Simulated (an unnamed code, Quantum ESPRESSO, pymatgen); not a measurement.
# Which functional reproduces the cell of SrTiO3?

A determination of SrTiO3 (doi:10.1007/s002690000103, 2000; from the Crystallography Open Database) has the symmetry Pm-3m by its coordinates and, in the standard setting, a = 3.9053 Å; the temperature isn't stated. Of 2 other database entries left by a screen for date, conditions and known doubts (one for each paper, copies merged, outliers from papers on other subjects dropped), 2 agree within 0.3 % on the edges; their volumes differ by -0.5 to 0.0 %. An edge of 3.905 Å at 300 K is reported in pmc:4588568. The database also has entries of this formula in I4/mcm, which weren't examined. The runs start from another database entry of the same phase, one of these (a = 3.8990 Å). The calculations give a static lattice, without the thermal and zero-point expansion that the measured cell holds, so a cell somewhat smaller than measured can be the better one. How near does each level of theory come, and at what cost?

Method: plane-wave DFT, scalar-relativistic, without spin-orbit coupling; levels PBE, LDA, PBEsol, r2SCAN, PBE-D3(BJ) and PBE-D4, program as each step says, in the unnamed code.

## (1) The starting structure

Symmetry: Pm-3m, No. 221, cubic system. The conventional cell has a = 3.899 Å, b = 3.899 Å, c = 3.899 Å, α = 90.00°, β = 90.00°, γ = 90.00°. Sr has 12 O at 2.76 Å nearest. Nearest to Ti lie 6 O at 1.95 Å. O has 2 Ti at 1.95 Å and 4 Sr at 2.76 Å nearest. Farther neighbours and most contacts between anions are not listed.

Structure file:

```cif
data_structure
_symmetry_space_group_name_H-M 'P 1'
_symmetry_Int_Tables_number 1
_cell_length_a 3.8990
_cell_length_b 3.8990
_cell_length_c 3.8990
_cell_angle_alpha 90.000
_cell_angle_beta 90.000
_cell_angle_gamma 90.000
_cell_volume 59.27
loop_
_atom_site_label
_atom_site_type_symbol
_atom_site_fract_x
_atom_site_fract_y
_atom_site_fract_z
_atom_site_occupancy
Sr1 Sr 0.50000 0.50000 0.50000 1
Ti2 Ti 0.00000 0.00000 0.00000 1
O3 O 0.50000 0.00000 0.00000 1
O4 O 0.00000 0.50000 0.00000 1
O5 O 0.00000 0.00000 0.50000 1
```

## (2) PBE, the base run

The work starts with PBE at the base settings of this series. The cutoff is 420 eV.

File input.yaml:

```yaml
crystal:
  lattice:
    - [3.899, 0.0, 0.0]
    - [0.0, 3.899, 0.0]
    - [0.0, 0.0, 3.899]
  atoms:
    - { symbol: Sr, position: [0.5, 0.5, 0.5] }
    - { symbol: Ti, position: [0.0, 0.0, 0.0] }
    - { symbol: O, position: [0.5, 0.0, 0.0] }
    - { symbol: O, position: [0.0, 0.5, 0.0] }
    - { symbol: O, position: [0.0, 0.0, 0.5] }
kpoints:
  mp_grid: { grid: [7, 7, 7] }
scf:
  occupations: { method: fermi_dirac, width: 0.05 }
hamiltonian:
  xc: pbe
  pseudopotentials: { kind: paw, paw: { folder: soft_1 } }
relax:
  f_tol: 0.01
  max_steps: 60
  cell: { stress_tol: 0.02 }
output:
  forces: true
  stress: true
  write_density: true
  write_potential: true
  elf: true
  volumetric_format: npy
```

Started as:

```
dft run input.yaml --threads 4 --pin off --max-ram 10240MiB --backend cpu --events-out ev --progress --plain --runs-dir out
```

Numbers of over 12 decimals in the logs are rounded to 6 here.

The log of the run:

```text
Engine: dft, aarch64-unknown-linux-gnu
Pseudopotentials: kind: paw
Pseudopotential: Sr, paw, valence charge 10, recommended cutoff 420 eV (normal), soft_1/Sr.paw
Pseudopotential: Ti, paw, valence charge 12, recommended cutoff 420 eV (normal), soft_1/Ti.paw
Pseudopotential: O, paw, valence charge 6, recommended cutoff 420 eV (normal), soft_1/O.paw
Functional definition: PBE
  parameter kappa = 0.804
  parameter beta = 0.066725
  exchange = pbe_x(kappa = kappa, mu = beta*pi^2/3)
  correlation = pbe_c(beta = beta)
Crystal: 5 atoms, lattice volume = 59.273 Å³
Basis set: ecut = 420 eV, 1189 PW (Γ), exchange–correlation on 54×54×54 points (8 copies of the dense FFT grid, shifted against one another)
Bands: 25, of which v1, the nominal top of the filled ones, is band 20 counted from 1 (19 counted from 0)
Symmetry: 48 space group operations
Space group: Pm-3m (ITA 221), of the structure as read, at distance tolerance 3.9e-5 Å
k-points: 20 of 343
Non-local potential: Sr, projectors of the file, l = 0: 3, l = 1: 2, l = 2: 2
Non-local potential: Ti, projectors of the file, l = 0: 3, l = 1: 2, l = 2: 3, l = 3: 1
Non-local potential: O, projectors of the file, l = 0: 2, l = 1: 2, l = 2: 1
PAW form: soft (Blöchl's): semilocal exchange-correlation on the pseudo side does not see the compensation charge
PAW one-centre angular grid: Sr, 110 points (default); XC on 64 Gauss nodes
PAW one-centre angular grid: Ti, 590 points (default); XC on 64 Gauss nodes
PAW one-centre angular grid: O, 110 points (default); XC on 64 Gauss nodes
Initial density: superposition of atomic densities (chi_scale 0.1, normalization cell, long waves kept (reshape's long-wave potential 0.00 eV rms))
Initial wavefunctions: pseudopotential atomic-orbital guess
Functional: x = pbe(κ = 0.804, μ = 0.219515), c = pbe(β = 0.066725)
SCF iter   1: F=—  HF=-7754.621318 eV  |F-HF|=—  |Δ(HF+E_count)|=         —  Δρ=4.96e-2  dr2=1.40e0  ethr=3.10e-3  ⟨swp⟩=7.5  Hψ=2560  notcnv=0
preconditioner: auto → Resta (q_TF=auto, 2.555 Å⁻¹)  ε∞=5.2  [insulator: Δε(μ)=2.297 eV  Ē_g=12.906 eV  σ=0.050 eV  W_gap=1.00  n_scr=18 (ndim 8)  ℏωp=26.4 eV  f_vac=0.000  D(μ)=0.00/eV (n_scr^D=0)  ε∞_Penn≈5.2]
SCF iter   2: F=—  HF=-7754.520293 eV  |F-HF|=—  |Δ(HF+E_count)|=   1.01e-1  Δρ=2.88e-2  dr2=5.35e-1  ethr=3.10e-3  ⟨swp⟩=2.1  Hψ=746  notcnv=0  defer=16
SCF iter   3: F=—  HF=-7754.482922 eV  |F-HF|=—  |Δ(HF+E_count)|=   3.74e-2  Δρ=6.10e-3  dr2=1.05e-2  ethr=1.34e-3  ⟨swp⟩=2.5  Hψ=1052  notcnv=0  defer=16
SCF iter   4: F=—  HF=-7754.488123 eV  |F-HF|=—  |Δ(HF+E_count)|=   5.20e-3  Δρ=2.38e-3  dr2=2.31e-3  ethr=2.63e-5  ⟨swp⟩=2.1  Hψ=863  notcnv=0  defer=16
SCF iter   5: F=—  HF=-7754.489173 eV  |F-HF|=—  |Δ(HF+E_count)|=   1.05e-3  Δρ=3.44e-4  dr2=6.23e-5  ethr=5.77e-6  ⟨swp⟩=2.3  Hψ=810  notcnv=0  defer=16
SCF iter   6: F=—  HF=-7754.489874 eV  |F-HF|=—  |Δ(HF+E_count)|=   7.00e-4  Δρ=1.06e-4  dr2=8.26e-6  ethr=1.56e-7  ⟨swp⟩=2.0  Hψ=880  notcnv=0  defer=16
SCF iter   7: F=—  HF=-7754.489878 eV  |F-HF|=—  |Δ(HF+E_count)|=   4.00e-6  Δρ=2.18e-5  dr2=3.16e-7  ethr=2.06e-8  ⟨swp⟩=2.4  Hψ=804  notcnv=0  defer=16
SCF iter   8: F=-7754.489878 eV  HF=-7754.489878 eV  |F-HF|=2.44e-9  |Δ(HF+E_count)|=   1.78e-7  Δρ=5.09e-6  dr2=1.31e-8  ethr=2.50e-10  ⟨swp⟩=10.0  Hψ=3593  notcnv=0
SCF 1 converged in 8 iterations: F = -7754.489878 eV  dr2 = 1.31e-8
  greatest PAW one-centre occupation: 0.999 electrons in one spin orbital (limit 2), on the Ti atom at site 1 (counted from 0), in its partial waves of l = 0
relax step   1: F+E_penalty+E_count = -7754.48987786 eV  Δ(F+E_penalty+E_count) = +0.000e0 eV  max|allowed force component| = 3.418e-29 eV/Å  Δτ_max = 0.0000 Å  P = +5.224 GPa  Ω = 59.273 Å³  (8 SCF iters, dr2 threshold 1.00e-7 eV, accepted)
[...]
relax step   2: F+E_penalty+E_count = -7754.51323331 eV  Δ(F+E_penalty+E_count) = -2.336e-2 eV  max|allowed force component| = 1.567e-29 eV/Å  Δτ_max = 0.0000 Å  P = +0.474 GPa  Ω = 60.795 Å³  energy of the carried Pulay correction = -3.223e-3 eV  (6 SCF iters, dr2 threshold 5.00e-7 eV, accepted)
[...]
relax step   3: F+E_penalty+E_count = -7754.51314724 eV  Δ(F+E_penalty+E_count) = +8.607e-5 eV  max|allowed force component| = 7.050e-30 eV/Å  Δτ_max = 0.0000 Å  P = +0.020 GPa  Ω = 60.951 Å³  energy of the carried Pulay correction = -3.549e-3 eV  (6 SCF iters, dr2 threshold 5.00e-7 eV, accepted)
[...]
relax step   4: F+E_penalty+E_count = -7754.51732643 eV  Δ(F+E_penalty+E_count) = -4.179e-3 eV  max|allowed force component| = 3.427e-30 eV/Å  Δτ_max = 0.0000 Å  P = +0.146 GPa  Ω = 60.951 Å³  stress off target by 1.46e-1 GPa  SCF on the basis re-selected at this cell (its energy is not comparable with the rows above)  (7 SCF iters)
[...]
relax step   5: F+E_penalty+E_count = -7754.51724423 eV  Δ(F+E_penalty+E_count) = +8.220e-5 eV  max|allowed force component| = 1.140e-29 eV/Å  Δτ_max = 0.0000 Å  P = +0.004 GPa  Ω = 61.001 Å³  energy of the carried Pulay correction = -1.056e-4 eV  (6 SCF iters, dr2 threshold 5.31e-8 eV, accepted)
[...]
relax step   6: F+E_penalty+E_count = -7754.51733899 eV  Δ(F+E_penalty+E_count) = -9.476e-5 eV  max|allowed force component| = 4.122e-30 eV/Å  Δτ_max = 0.0000 Å  P = +0.005 GPa  Ω = 61.001 Å³  stress off target by 4.63e-3 GPa  SCF on the basis re-selected at this cell (its energy is not comparable with the rows above)  (8 SCF iters)
basis re-selected at this cell: Δ(F+E_penalty+E_count) = -9.476e-5 eV, ΔP = +0.001 GPa vs the last step (what re-selecting the basis moved, of the pressure what is left beyond the Pulay correction that the steps carried, after the strain that the cell walked since its last selection, with what the two solves' SCF thresholds leave and, on support functions, any second-order correction that the steps lacked; it is no m [...]
SCF converged after 8 iterations
Free energy (F): -7754.517339 eV
Harris-Foulkes:  -7754.517339 eV  (|F-HF|=4.55e-12)
Internal energy: -7754.517339 eV  (E = F + TS)
E sigma→0 (E₀):  -7754.517339 eV
Fermi energy:    10.551410 eV
--- Per-component energies (eV) ---
  E_band       = -219.382714
  E_kinetic    = 1019.538130
  E_local      = -2486.159640  (includes V_loc(G=0)·N_el)
  E_nonlocal   = 446.597601
  E_hartree    = 860.954388
  E_xc         = -509.806980
  E_vxc        = -579.875457  (∫ρ·V_xc dr)
  E_paw        = -4217.495362  (= ΣΔE_a)
  E_vpaw       = -341.394354  (= ΣTr[D̂ρ^β])
  E_aug_tail   = 0.002211  (compensation charges beyond the density's cutoff)
  E_ewald      = -2868.147687
  E_smearing   = -0.000000  (= −TS)
  E_closure    = -0.000000  (closes the sum)
  Σ components = -7754.517339   (vs F -7754.517339, Δ=0.00e0)
--- Forces (eV/Å), atoms counted from 1 ---
  atom   1  Sr    -0.00000000     0.00000000    -0.00000000
  atom   2  Ti     0.00000000    -0.00000000    -0.00000000
  atom   3  O     -0.00000000     0.00000000     0.00000000
  atom   4  O      0.00000000    -0.00000000    -0.00000000
  atom   5  O      0.00000000    -0.00000000     0.00000000
  max |Σ_I F_I| component: 1.09e-29 eV/Å
--- Stress (GPa, compression-positive) ---
        0.004632      -0.000000       0.000000
       -0.000000       0.004632       0.000000
        0.000000       0.000000       0.004632
  P = ⅓ Tr σ = 0.0046 GPa (0.046 kbar)
--- Band table (eV; the first three rows and the last of 20) ---
  k-point 0: bands = [... 16 lower, 8.5016, 9.2767, 9.2767, 9.2767, 11.4747, 11.4747, 11.4747, 13.8091, ... 1 higher]
  k-point 1: bands = [... 16 lower, 8.3362, 8.7004, 9.1604, 9.1604, 11.5027, 11.8980, 11.8980, 13.8118, ... 1 higher]
  k-point 2: bands = [... 16 lower, 7.7916, 8.0034, 9.0094, 9.0094, 11.5675, 12.6805, 12.6805, 13.8162, ... 1 higher]
  k-point 19: bands = [... 16 lower, 6.0284, 9.4835, 9.4835, 9.5673, 13.8551, 13.8701, 13.8701, 16.7205, ... 1 higher]
--- Relaxed structure (4 steps of the walk, 4 accepted, 2 SCFs on fresh bases) ---
  F+E_penalty+E_count = -7754.51733899 eV   max|allowed force component| = 4.122e-30 eV/Å   (the final SCF, on the basis selected at the relaxed cell)
  cell:  # Å, volume = 61.0013 Å³
    - [3.936525, 0, 0]
    - [0, 3.936525, 0]
    - [0, 0, 3.936525]
  atoms:
    - { symbol: Sr, position: [0.5, 0.5, 0.5] }
    - { symbol: Ti, position: [0, 0, 0] }
    - { symbol: O, position: [0.5, 0, 0] }
    - { symbol: O, position: [0, 0.5, 0] }
    - { symbol: O, position: [0, 0, 0.5] }
```

It took 4 s on 4 threads of Arm Neoverse V1, shared host; peak memory 0.37 GiB.

Step by step:

```tsv
step	energy less that of the first step (eV)	largest force component (eV/Å)	pressure (GPa)	volume (Å³)
1	0.0000	0.0000	5.22	59.27
2	-0.0234	0.0000	0.47	60.80
3	-0.0233	0.0000	0.02	60.95
4*	-0.0274	0.0000	0.15	60.95
5	-0.0274	0.0000	0.00	61.00
6*	-0.0275	0.0000	0.00	61.00
```

Relaxation steps marked * repeat the geometry before them on a plane-wave basis chosen anew for their cell, so energy and pressure can jump there.

The run keeps the 48 symmetry operations that it works with, so distortions that break them were not tested.

```tsv
conventional cell, symmetrised	before	after	change
a (Å)	3.899	3.937	+1.0 %
b (Å)	3.899	3.937	+1.0 %
c (Å)	3.899	3.937	+1.0 %
volume (Å³/atom)	11.85	12.20	+2.9 %
```

The relaxed structure:

```xyz
5
Lattice="3.9365 0.0000 0.0000 0.0000 3.9365 0.0000 0.0000 0.0000 3.9365" Properties=species:S:1:pos:R:3 pbc="T T T"
Sr    1.9683    1.9683    1.9683
Ti    0.0000    0.0000    0.0000
O     1.9683    0.0000    0.0000
O     0.0000    1.9683    0.0000
O     0.0000    0.0000    1.9683
```

Conventional cell: a = 3.9365 Å (+0.80 %); volume 12.200 Å³ an atom.

PBE: volume error +2.4 %.

ELF in the ac plane at fractional y = 1.000, with atoms of Ti and O within 0.2 Å of it. It is the smooth field of the valence electrons, not physical close to the nuclei.

Ten even steps from '0' (0.02) to '9' (0.80), each cell a mean:
```
89726986894389
87315999983158
32102688851012
66421234311256
99962000002799
68983000015997
48984000015997
89972000003899
88631122101478
32111477631122
75214899972136
99626998994279
78736964794498
```
Columns run along a (3.9 Å), rows up along c (3.9 Å). Atoms in or near the plane, at fractional coordinates: Ti at (0.00, 0.00), O at (0.50, 0.00), O at (0.00, 0.50).

Valence density in the ac plane at fractional y = 1.000, with atoms of Ti and O within 0.2 Å of it. It is the smooth field of the valence electrons, not physical close to the nuclei.

Values in e/Å³, 13 rows by 14 columns, each cell a mean:
```
 9  7  3  1  1  2  5  6  4  2  1  1  4  8
 4  3  1  0  0  1  2  3  2  1  0  0  2  3
 1  1  0  0  0  0  1  1  0  0  0  0  0  1
 1  1  0  0  0  0  0  0  0  0  0  0  1  1
 3  2  1  0  0  0  0  0  0  0  0  0  1  2
 7  5  2  0  0  0  0  0  0  0  0  1  2  5
 8  5  2  1  0  0  0  0  0  0  0  1  3  6
 4  3  1  0  0  0  0  0  0  0  0  1  2  3
 1  1  1  0  0  0  0  0  0  0  0  0  1  1
 1  1  0  0  0  0  0  0  0  0  0  0  0  1
 2  2  1  0  0  1  1  1  1  1  0  0  1  2
 8  6  2  1  1  2  4  5  3  1  1  1  3  6
11  8  3  1  1  3  6  8  5  2  1  1  5  9
```
Columns run along a (3.9 Å), rows up along c (3.9 Å). Atoms in or near the plane, at fractional coordinates: Ti at (0.00, 0.00), O at (0.50, 0.00), O at (0.00, 0.50).

## (3) LDA

The local density approximation comes next; it usually gives cells that are too small.

input.yaml, the sections that differ from step 2:

```yaml
hamiltonian:
  xc: lda
  pseudopotentials: { kind: paw, paw: { folder: soft_1 }, xc_functional: pbe }
output:
  forces: true
  stress: true
# crystal, kpoints, scf, relax: as in step 2
```

The log of the run:

```text
[...]
Crystal: 5 atoms, lattice volume = 59.273 Å³
Basis set: ecut = 420 eV, 1189 PW (Γ)
Bands: 25, of which v1, the nominal top of the filled ones, is band 20 counted from 1 (19 counted from 0)
Symmetry: 48 space group operations
[...]
k-points: 20 of 343
[...]
P = ⅓ Tr σ = -0.0027 GPa (-0.027 kbar)
--- Relaxed structure (5 steps of the walk, 5 accepted, 2 SCFs on fresh bases) ---
[...]
cell:  # Å, volume = 57.2805 Å³
    - [3.854805, 0, 0]
    - [0, 3.854805, 0]
    - [0, 0, 3.854805]
  atoms:
    - { symbol: Sr, position: [0.500000, 0.500000, 0.500000] }
    - { symbol: Ti, position: [0, 0, 0] }
    - { symbol: O, position: [0.500000, 0, 0] }
    - { symbol: O, position: [0, 0.500000, 0] }
    - { symbol: O, position: [0, 0, 0.500000] }
[key lines of the parts left out:]
SCF converged after 9 iterations
Free energy (F): -7569.453878 eV
Fermi energy:    11.057386 eV
```

It took 3.9 s on 4 threads; peak memory 0.36 GiB.

The PAW files were generated with PBE; the program regenerates their frozen core and local potential for this functional.

Conventional cell: a = 3.8548 Å (-1.29 %); volume 11.456 Å³ an atom.

LDA: volume error -3.8 %, against +2.4 % for PBE; the edges move by 2.08 % at most.

## (4) PBEsol

PBEsol was built with lattice constants of solids in mind.

Edit input.yaml of step 3 so:

```diff
@@ -16,3 +16,3 @@
 hamiltonian:
-  xc: lda
+  xc: pbesol
   pseudopotentials: { kind: paw, paw: { folder: soft_1 }, xc_functional: pbe }
```

The log of the run:

```text
[...]
Crystal: 5 atoms, lattice volume = 59.273 Å³
Basis set: ecut = 420 eV, 1189 PW (Γ), exchange–correlation on 54×54×54 points (8 copies of the dense FFT grid, shifted against one another)
Bands: 25, of which v1, the nominal top of the filled ones, is band 20 counted from 1 (19 counted from 0)
Symmetry: 48 space group operations
[...]
k-points: 20 of 343
[...]
P = ⅓ Tr σ = -0.0004 GPa (-0.004 kbar)
--- Relaxed structure (4 steps of the walk, 4 accepted, 2 SCFs on fresh bases) ---
[...]
cell:  # Å, volume = 58.9282 Å³
    - [3.891417, 0, 0]
    - [0, 3.891417, 0]
    - [0, 0, 3.891417]
  atoms:
    - { symbol: Sr, position: [0.500000, 0.500000, 0.500000] }
    - { symbol: Ti, position: [0, 0, 0] }
    - { symbol: O, position: [0.500000, 0, 0] }
    - { symbol: O, position: [0, 0.500000, 0] }
    - { symbol: O, position: [0, 0, 0.500000] }
[key lines of the parts left out:]
SCF converged after 8 iterations
Free energy (F): -7657.273726 eV
Fermi energy:    10.895740 eV
```

Run time: 3.6 s. Hardware: 4 threads; peak memory 0.37 GiB.

Conventional cell: a = 3.8914 Å (-0.36 %); volume 11.786 Å³ an atom.

PBEsol: volume error -1.1 %, against +2.4 % for PBE; the edges move by 1.15 % at most.

## (5) r2SCAN

One rung up, r2SCAN tells covalent, metallic and weak bonds apart. The cutoff is 500 eV.

Edit input.yaml of step 4 so:

```diff
@@ -16,4 +16,4 @@
 hamiltonian:
-  xc: pbesol
-  pseudopotentials: { kind: paw, paw: { folder: soft_1 }, xc_functional: pbe }
+  xc: r2scan
+  pseudopotentials: { kind: paw, paw: { folder: soft_1 } }
 relax:
```

The log of the run:

```text
[...]
Crystal: 5 atoms, lattice volume = 59.273 Å³
Basis set: ecut = 500 eV, 1503 PW (Γ), exchange–correlation on 120×120×120 points (64 copies of the dense FFT grid, shifted against one another)
Bands: 25, of which v1, the nominal top of the filled ones, is band 20 counted from 1 (19 counted from 0)
Symmetry: 48 space group operations
[...]
k-points: 20 of 343
[...]
P = ⅓ Tr σ = -0.0018 GPa (-0.018 kbar)
--- Relaxed structure (3 steps of the walk, 3 accepted, 1 SCFs on fresh bases) ---
[...]
cell:  # Å, volume = 59.6633 Å³
    - [3.907532, 0, 0]
    - [0, 3.907532, 0]
    - [0, 0, 3.907532]
  atoms:
    - { symbol: Sr, position: [0.5, 0.5, 0.5] }
    - { symbol: Ti, position: [0, 0, 0] }
    - { symbol: O, position: [0.5, 0, 0] }
    - { symbol: O, position: [0, 0.5, 0] }
    - { symbol: O, position: [0, 0, 0.5] }
[key lines of the parts left out:]
SCF converged after 7 iterations
Free energy (F): -7774.738278 eV
Fermi energy:    10.734417 eV
```

The job ended after 5 s (4 threads; peak memory 0.49 GiB).

The PAW files were generated with PBE; the program regenerates their frozen core for this functional.

Conventional cell: a = 3.9075 Å (+0.06 %); volume 11.933 Å³ an atom.

r2SCAN: volume error +0.2 %, against +2.4 % for PBE; the edges move by 0.74 % at most.

(Continued in part 2 of 2.)

[Logs are printed without paths, hosts, clocks, repeated set-up lines and the standing remarks that a program may print on its own settings, such as how far it seeks lower states.]

[Hosts, paths, dates, database ids (printed as entryN), source tags and the programs' standing remarks are cut or masked in the printed files.]

[Quantum ESPRESSO's closing line is left out.]

[This study's Quantum ESPRESSO runs used version 7.5.]
